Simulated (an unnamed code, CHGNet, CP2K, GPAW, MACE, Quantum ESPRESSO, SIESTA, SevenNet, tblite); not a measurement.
# SIESTA on liquid methanol at 300 K (108 atoms): settings against a plane-wave reference

Aim: run liquid methanol at 300 K (108 atoms) in SIESTA and see how near its forces come to a plane-wave reference.

Main program and level: SIESTA 5.4.2; the method is named at each step.

## (1) Set-up

The cell holds 108 atoms: 18 C, 18 O and 72 H. Cell: a = 10.663 Å, b = 10.663 Å, c = 10.663 Å, α = 90.0°, β = 90.0°, γ = 90.0°. 18 methanol placed at random, at 0.79 g/cm³; overlaps pushed apart, then 10 ps at 450 K with MMFF94 bonds, angles, torsions, charges and radii (Halgren, J. Comput. Chem. 17, 490 (1996)) in harmonic and 12-6 forms. Snapshot after 20 ps at 300 K and fixed volume. Then every atom was moved at random, 0.02 Å r.m.s. a Cartesian component (hydrogen 0.6 of that).

The yardstick, on the same geometry:

```
method                                           : Kohn-Sham DFT, PBE, SSSP efficiency 1.3.0 pseudopotentials, plane waves (Quantum ESPRESSO 7.5); sssp-pbe-1.3.0-efficiency, cutoffs 60/480 Ry, Γ point
r.m.s. force component                           : 1.163 eV/Å
longest force                                    : 4.996 eV/Å
pressure                                         : 2.303 GPa
gap (highest filled to lowest empty level) : 4.192 eV
time                                             : 95 s on 2 MPI ranks of Arm Neoverse V2, shared host
CPU time                                         : 3.2 min
```

## (2) PBE, DZP, shift 0.01 Ry, mesh 500 Ry

Method: Kohn-Sham DFT, PBE, PseudoDojo 0.4.1 norm-conserving pseudopotentials (converted to PSML), numerical atomic orbitals (DZP), diagonalisation.

The .psml files are PseudoDojo norm-conserving potentials that we converted to this format, checked against plane waves on the same files for H, C, O, Si, Ge and Ca alone.

File input.fdf:

```
SystemLabel cell
NumberOfAtoms 108
NumberOfSpecies 3
%block ChemicalSpeciesLabel
  1 6 C
  2 8 O
  3 1 H
%endblock ChemicalSpeciesLabel
LatticeConstant 1.0 Ang
%block LatticeVectors
  10.66280 0.00000 0.00000
  0.00000 10.66280 0.00000
  0.00000 0.00000 10.66280
%endblock LatticeVectors
PAO.BasisSize DZP
PAO.EnergyShift 0.01 Ry
XC.Functional GGA
XC.Authors PBE
MeshCutoff 500 Ry
%block kgrid_Monkhorst_Pack
  1 0 0 0.0
  0 1 0 0.0
  0 0 1 0.0
%endblock kgrid_Monkhorst_Pack
SolutionMethod diagon
OccupationFunction FD
ElectronicTemperature 580 K
SCF.Mixer.Method Pulay
SCF.Mixer.Weight 0.15
SCF.Mixer.History 8
SCF.Mix Hamiltonian
MaxSCFIterations 300
SCF.DM.Tolerance 1e-04
SCF.H.Tolerance 1.0e-3 eV
WriteForces T
Write.HirshfeldPop T
Write.VoronoiPop T
Write.DM F
Write.H F
XML.Write F
AtomicCoordinatesFormat Fractional
%block AtomicCoordinatesAndAtomicSpecies
  0.37112 0.14711 0.57603 1
  0.36795 0.02490 0.62481 2
  0.46717 0.17486 0.56835 3
  0.31378 0.14273 0.49084 3
  0.32042 0.20284 0.64599 3
  0.38337 0.96401 0.55713 3
  0.19325 0.71964 0.60556 1
  0.17482 0.76650 0.47931 2
  0.26761 0.65526 0.60922 3
  0.22718 0.80365 0.65089 3
  0.11316 0.68505 0.65119 3
  0.25912 0.80321 0.45269 3
  0.55610 0.42794 0.77475 1
  0.46466 0.45396 0.68665 2
  0.64939 0.44717 0.73264 3
  0.54365 0.49549 0.85520 3
  0.56515 0.32719 0.80546 3
  0.39743 0.48177 0.73501 3
  0.24211 0.13727 0.19974 1
  0.36550 0.18047 0.19261 2
  0.23784 0.08616 0.29359 3
  0.18097 0.22582 0.20581 3
  0.22637 0.07552 0.11713 3
  0.41902 0.10832 0.17742 3
  0.75379 0.82936 0.11320 1
  0.78823 0.95284 0.15287 2
  0.65693 0.82687 0.08909 3
  0.80235 0.80603 0.02449 3
  0.77762 0.76436 0.18916 3
  0.75907 0.97211 0.24297 3
  0.52120 0.81748 0.52314 1
  0.41112 0.85004 0.45570 2
  0.54407 0.71519 0.49574 3
  0.59285 0.88509 0.49975 3
  0.50724 0.81676 0.62487 3
  0.44141 0.82638 0.36913 3
  0.89440 0.21439 0.65966 1
  0.82524 0.11099 0.67118 2
  0.88085 0.25426 0.55823 3
  0.84995 0.28324 0.72587 3
  0.99534 0.20879 0.68704 3
  0.85562 0.06281 0.74135 3
  0.39040 0.71027 0.15638 1
  0.47066 0.80040 0.20016 2
  0.35509 0.73327 0.05964 3
  0.44320 0.62404 0.15055 3
  0.31373 0.69652 0.22601 3
  0.50008 0.84477 0.12762 3
  0.51514 0.47185 0.34581 1
  0.58470 0.43850 0.45036 2
  0.47278 0.56141 0.35781 3
  0.58916 0.46933 0.26871 3
  0.45203 0.39182 0.32928 3
  0.52760 0.43926 0.51955 3
  0.15367 0.01620 0.85293 1
  0.27218 0.06662 0.85895 2
[... 48 atom lines left out ...]
  0.01559 0.95079 0.26528 3
  0.17169 0.87749 0.22931 3
  0.03582 0.87358 0.13839 3
  0.05661 0.75074 0.37154 3
%endblock AtomicCoordinatesAndAtomicSpecies
```

Launch:

```console
$ OMP_NUM_THREADS=1 mpirun -np 2 siesta < input.fdf > output.txt
```

Output:

```text
Version         : 5.4.2
reinit: System Name:
reinit: System Label: cell
initatom: Reading input for the pseudopotentials and atomic orbitals ----------
Species number:   1 Atomic number:    6 Label: C
Species number:   2 Atomic number:    8 Label: O
Species number:   3 Atomic number:    1 Label: H
Ground state valence configuration (from tables):   2s02  2p02  3d00  4f00
Ground state valence configuration (from tables):   2s02  2p04  3d00  4f00
Ground state valence configuration (from tables):   1s01  2p00  3d00  4f00
---- Processing specs for species: C
GGA--PBE XC_GGA_X_PBE--XC_GGA_C_PBE pb
---- Processing specs for species: O
GGA--PBE XC_GGA_X_PBE--XC_GGA_C_PBE pb
---- Processing specs for species: H
GGA--PBE XC_GGA_X_PBE--XC_GGA_C_PBE pb
C pseudopotential only contains V_ls up to l=1 -- lmxkb reset.
O pseudopotential only contains V_ls up to l=2 -- lmxkb reset.
H pseudopotential only contains V_ls up to l=1 -- lmxkb reset.
Using PAO.SplitTailNorm
%block ChemicalSpeciesLabel
    1    6 C                       # Species index, atomic number, species label
    2    8 O                       # Species index, atomic number, species label
    3    1 H                       # Species index, atomic number, species label
%endblock ChemicalSpeciesLabel
%block PAO.Basis                 # Define Basis set
C                     2                    # Species label, number of l-shells
 n=2   0   2                         # n, l, Nzeta
   4.484      3.048
   1.000      1.000
 n=2   1   2 P   1                   # n, l, Nzeta, Polarization, NzetaPol
   5.436      3.692
[...]
O                     2                    # Species label, number of l-shells
 n=2   0   2                         # n, l, Nzeta
[...]
n=2   1   2 P   1                   # n, l, Nzeta, Polarization, NzetaPol
[...]
H                     1                    # Species label, number of l-shells
 n=1   0   2 P   1                   # n, l, Nzeta, Polarization, NzetaPol
   5.233      3.529
   1.000      1.000
%endblock PAO.Basis
coor:   Atomic-coordinates input format  =     Fractional
siesta: System type = bulk
initatomlists: Number of atoms, orbitals, and projectors:    108   828   738
siesta: ******************** Simulation parameters ****************************
Total number of electrons:   252.000000
Total ionic charge:   252.000000
 Kpoints in:            1 . Kpoints trimmed:            1
siesta: k-grid: Number of k-points = 1
siesta: k-points from Monkhorst-Pack grid
siesta: k-cutoff (effective) =     5.331 Ang
siesta: k-point supercell and displacements
siesta: k-grid:     1     0     0      0.000
siesta: k-grid:     0     1     0      0.000
siesta: k-grid:     0     0     1      0.000
                     ====================================
                        Single-point calculation
                     ====================================
outcell: Unit cell vectors (Ang):
       10.662800    0.000000    0.000000
        0.000000   10.662800    0.000000
        0.000000    0.000000   10.662800
outcell: Cell vector modules (Ang)   :   10.662800   10.662800   10.662800
outcell: Cell angles (23,13,12) (deg):     90.0000     90.0000     90.0000
outcell: Cell volume (Ang**3)        :   1212.3103
Gamma-point calculation with multiply-connected orbital pairs
Gamma-point calculation with multiply-connected orbital pairs
Folding of H and S implicitly performed
Folding of H and S implicitly performed
new_DM -- step:     1
Initializing Density Matrix...
Attempting to read DM from file... Failed...
DM filled with atomic data:
InitMesh: MESH = 144 x 144 x 144 = 2985984
InitMesh: Mesh cutoff (required, used) =   500.000   504.063 Ry
stepf: Fermi-Dirac step function
        iscf     Eharris(eV)        E_KS(eV)     FreeEng(eV)     dDmax    Ef(eV) dHmax(eV)
   scf:    1   -12242.017220   -12167.140405   -12167.140405  1.931617 -5.727996  5.686732
   scf:    2   -12179.454725   -12173.643334   -12173.643334  0.060027 -5.245791  3.903786
   scf:    3   -12181.448520   -12179.360912   -12179.360912  0.130178 -4.682937  0.864921
[...]
scf:   10   -12179.756598   -12179.756596   -12179.756596  0.000194 -4.644165  0.000579
   scf:   11   -12179.756596   -12179.756596   -12179.756596  0.000061 -4.644145  0.000260
SCF Convergence by DM+H criterion
max |DM_out - DM_in|         :     0.0000614717
max |H_out - H_in|      (eV) :     0.0002602773
SCF cycle converged after 11 iterations
Using DM_out to compute the final energy and forces
siesta: E_KS(eV) =           -12179.7566
siesta: E_KS - E_eggbox =    -12179.7566
siesta: Atomic forces (eV/Ang):
     1   -1.509895   -0.768612    0.292870
     2    0.054183   -1.218718    1.287770
     3    1.513894    1.039850   -0.629525
[...]
107   -0.613822   -0.421892   -3.045370
   108   -0.126208    0.045171   -0.812651
----------------------------------------
   Tot   -0.003427    0.001257    0.006938
----------------------------------------
   Max    5.458406
   Res    1.309439    sqrt( Sum f_i^2 / 3N )
----------------------------------------
   Max    5.458406    constrained
Stress tensor Voigt[x,y,z,yz,xz,xy] (kbar):      -48.58      -35.30      -26.45        8.76      -20.94       -4.26
(Free)E + p*V (eV/cell)   -12151.9292
Target enthalpy (eV/cell)   -12179.7566
siesta: Program's energy decomposition (eV):
siesta: Ebs     =     -3393.965908
siesta: Eions   =     19109.393703
siesta: Ena     =      3932.635789
siesta: Ekin    =      8583.020144
siesta: Enl     =     -1568.276765
siesta: DEna    =      -249.522096
siesta: DUscf   =        29.802041
siesta: Ex      =     -3527.861197
siesta: Ec      =      -270.160809
siesta: Exc     =     -3798.022006
siesta: Eharris =    -12179.756596
siesta: Etot    =    -12179.756596
siesta: FreeEng =    -12179.756596
siesta: Final energy (eV):
siesta:  Band Struct. =   -3393.965908
siesta:       Kinetic =    8583.020144
siesta:       Hartree =    7705.061504
siesta:         Exch. =   -3527.861197
siesta:         Corr. =    -270.160809
siesta:   Exch.-corr. =   -3798.022006
siesta:  Ion-electron =  -23046.803044
siesta:       Ion-ion =   -1623.013194
siesta:         Total =  -12179.756596
siesta:         Fermi =      -4.644145
siesta: Stress tensor (static) (eV/Ang**3):
siesta:    -0.030319   -0.002658   -0.013067
siesta:    -0.002658   -0.022032    0.005469
siesta:    -0.013067    0.005469   -0.016511
siesta: Cell volume =       1212.310286 Ang**3
siesta: Pressure (static):
siesta:                Solid            Molecule  Units
siesta:           0.00025000          0.00018510  Ry/Bohr**3
siesta:           0.02295405          0.01699479  eV/Ang**3
siesta:          36.77643643         27.22866126  kBar
    Orbital volume contribution        =          28.574221 eV
    (Free)E + p_basis*V_orbitals       =      -12151.182375 eV
    (Free)Eharris+ p_basis*V_orbitals  =      -12151.182375 eV
Hirshfeld Atomic Populations:
Atom #   charge [q] valence [e]  Species
     1    -0.014734    4.014734  C
     2    -0.133134    6.133134  O
     3     0.025523    0.974477  H
     4     0.028803    0.971197  H
     5     0.028194    0.971806  H
[...]
7    -0.026647    4.026647  C
     8    -0.139353    6.139353  O
[...]
13    -0.009809    4.009809  C
    14    -0.134696    6.134696  O
[...]
--------------------
 Total     0.000002
Voronoi Atomic Populations:
Atom #   charge [q] valence [e]  Species
[...]
97     0.067563    3.932437  C
    98    -0.161429    6.161429  O
[...]
103     0.062490    3.937510  C
   104    -0.180143    6.180143  O
[...]
107    -0.017913    1.017913  H
   108     0.064126    0.935874  H
--------------------
 Total     0.000002
```

Banners, paths, timers and routine set-up lines are dropped from the logs unmarked, and long logs keep their key lines alone; longer cuts are marked.

Against the reference:

| Item | Value |
| --- | --- |
| r.m.s. force component | 1.309 eV/Å |
| r.m.s. difference of force components | 344.5 meV/Å |
| longest difference of force vectors | 1207 meV/Å |
| force difference over r.m.s. force | 29.63 % |
| slope of forces against the reference's | 1.09 |
| correlation of force components | 0.9681 |
| gap (highest filled to lowest empty level) | 4.534 eV |
| gap difference | 0.3422 eV |
| pressure | 3.678 GPa |
| pressure difference | 1.375 GPa |

This run lies far from the reference in forces at the same functional.

Length of the force difference by element (eV/Å):

| element | atoms | mean | most |
| --- | --- | --- | --- |
| C | 18 | 0.62 | 1.0 |
| H | 72 | 0.60 | 1.2 |
| O | 18 | 0.36 | 0.43 |

Levels nearest the highest filled one (eV from it): -1.00, -0.96, -0.86, -0.81, -0.70, -0.67, -0.65, -0.59, -0.40, -0.36, -0.32, 0.00, 4.53, 5.10, 5.22, 5.42, 5.70, 5.75, 5.86, 5.91, 6.15, 6.22, 6.31, 6.38.

The surroundings of C73, which bears the longest force, nearest first, numbered as they follow in the input and with coordinates relative to it.

| atom | x | y | z | distance (Å) | bonds | Hirshfeld charge (e) | Fx | Fy | Fz (eV/Å) |
| --- | --- | --- | --- | --- | --- | --- | --- | --- | --- |
| C73 | 0.00 | 0.00 | 0.00 | 0.00 | 4 | -0.03 | -2.05 | 2.90 | 4.68 |
| H75 | -0.40 | -0.08 | -0.90 | 0.99 | 1 | 0.02 | -1.63 | -1.11 | -5.46 |
| H77 | 0.85 | -0.54 | 0.22 | 1.03 | 1 | 0.02 | 2.73 | -1.78 | 0.35 |
| H76 | 0.19 | 1.10 | 0.09 | 1.12 | 1 | 0.02 | 0.48 | 0.16 | 0.22 |
| O74 | -1.04 | -0.33 | 0.95 | 1.45 | 2 | -0.17 | 4.35 | -1.33 | 2.64 |
| H78 | -1.87 | -0.19 | 0.58 | 1.97 | 1 | 0.06 | -3.54 | 0.71 | -1.94 |
| H60 | -2.69 | 0.22 | -1.34 | 3.01 | 1 | 0.09 | -0.45 | -0.53 | 0.54 |
| H72 | 2.78 | -0.04 | 1.27 | 3.06 | 1 | 0.07 | -0.10 | -0.82 | 0.53 |
| O56 | -3.13 | 0.27 | -0.43 | 3.17 | 2 | -0.11 | 2.24 | 0.91 | -0.58 |

Forces lie 30 % from the reference's.

## (3) PBE, SZ, shift 0.01 Ry, mesh 500 Ry

Method: Kohn-Sham DFT, PBE, PseudoDojo 0.4.1 norm-conserving pseudopotentials (converted to PSML), numerical atomic orbitals (SZ), diagonalisation.

Changes to input.fdf since step 2:

```diff
@@ -14,3 +14,3 @@
 %endblock LatticeVectors
-PAO.BasisSize DZP
+PAO.BasisSize SZ
 PAO.EnergyShift 0.01 Ry
```

Launch:

```console
$ OMP_NUM_THREADS=1 siesta < input.fdf > output.txt
```

Output:

```text
Version         : 5.4.2
reinit: System Name:
reinit: System Label: cell
initatom: Reading input for the pseudopotentials and atomic orbitals ----------
Species number:   1 Atomic number:    6 Label: C
Species number:   2 Atomic number:    8 Label: O
Species number:   3 Atomic number:    1 Label: H
Ground state valence configuration (from tables):   2s02  2p02  3d00  4f00
Ground state valence configuration (from tables):   2s02  2p04  3d00  4f00
Ground state valence configuration (from tables):   1s01  2p00  3d00  4f00
---- Processing specs for species: C
[... lines left out ...]
        iscf     Eharris(eV)        E_KS(eV)     FreeEng(eV)     dDmax    Ef(eV) dHmax(eV)
[... lines left out ...]
SCF Convergence by DM+H criterion
[... lines left out ...]
SCF cycle converged after 10 iterations
[... lines left out ...]
   Max    9.500830
[... lines left out ...]
   Max    9.500830    constrained
Stress tensor Voigt[x,y,z,yz,xz,xy] (kbar):     -197.53     -174.21     -178.02       16.42      -16.25       -0.17
[... lines left out ...]
siesta: FreeEng =    -12065.173149
[... lines left out ...]
siesta:         Fermi =      -1.970916
[... lines left out ...]
siesta:    -0.000103   -0.108736    0.010250
siesta:    -0.010141    0.010250   -0.111114
siesta: Cell volume =       1212.310286 Ang**3
siesta: Pressure (static):
siesta:                Solid            Molecule  Units
siesta:           0.00124575          0.00094402  Ry/Bohr**3
siesta:           0.11437943          0.08667584  eV/Ang**3
siesta:         183.25604229        138.87000135  kBar
    Orbital volume contribution        =          13.214162 eV
    (Free)E + p_basis*V_orbitals       =      -12051.958987 eV
    (Free)Eharris+ p_basis*V_orbitals  =      -12051.958988 eV
Hirshfeld Atomic Populations:
Atom #   charge [q] valence [e]  Species
     1    -0.000096    4.000096  C
     2    -0.193548    6.193548  O
     3     0.024731    0.975269  H
     4     0.026533    0.973467  H
     5     0.039387    0.960613  H
[...]
7    -0.007816    4.007816  C
     8    -0.185157    6.185157  O
[...]
13     0.004826    3.995174  C
    14    -0.186426    6.186426  O
[...]
--------------------
 Total    -0.000000
Voronoi Atomic Populations:
Atom #   charge [q] valence [e]  Species
[...]
97     0.068611    3.931389  C
    98    -0.243439    6.243439  O
[...]
103     0.075121    3.924879  C
   104    -0.262279    6.262279  O
[...]
107    -0.014402    1.014402  H
   108     0.142725    0.857275  H
--------------------
 Total    -0.000000
```

Numbers from this run, and their distance from the reference:

| Quantity | Value |
| --- | --- |
| r.m.s. force component | 3.018 eV/Å |
| r.m.s. difference of force components | 2504 meV/Å |
| longest difference of force vectors | 6560 meV/Å |
| force difference over r.m.s. force | 215.3 % |
| slope of forces against the reference's | 1.551 |
| correlation of force components | 0.5975 |
| gap (highest filled to lowest empty level) | 4.655 eV |
| gap difference | 0.4627 eV |
| pressure | 18.33 GPa |
| pressure difference | 16.02 GPa |

This is a coarse setting, run to see what it loses.

Against the first run (30 %), the force difference from the reference is 215 %, with 216 basis functions against 828: the smaller basis costs accuracy.

(Continued in part 2 of 2.)

[Also dropped from logs without a mark: logging warnings of Python, and SIESTA's first energy breakdown and zero terms.]

[Logs are printed without paths, hosts, clocks, repeated set-up lines and the standing remarks that a program may print on its own settings, such as how far it seeks lower states.]

[Hosts, paths, dates, database ids (printed as entryN), source tags and the programs' standing remarks are cut or masked in the printed files.]

[The MMFF94 radii named for the starting cell were scaled by 0.96; in molecules described by MMFF94, hydrogen bound to N, O or S took a small fixed 12-6 site in their place.]
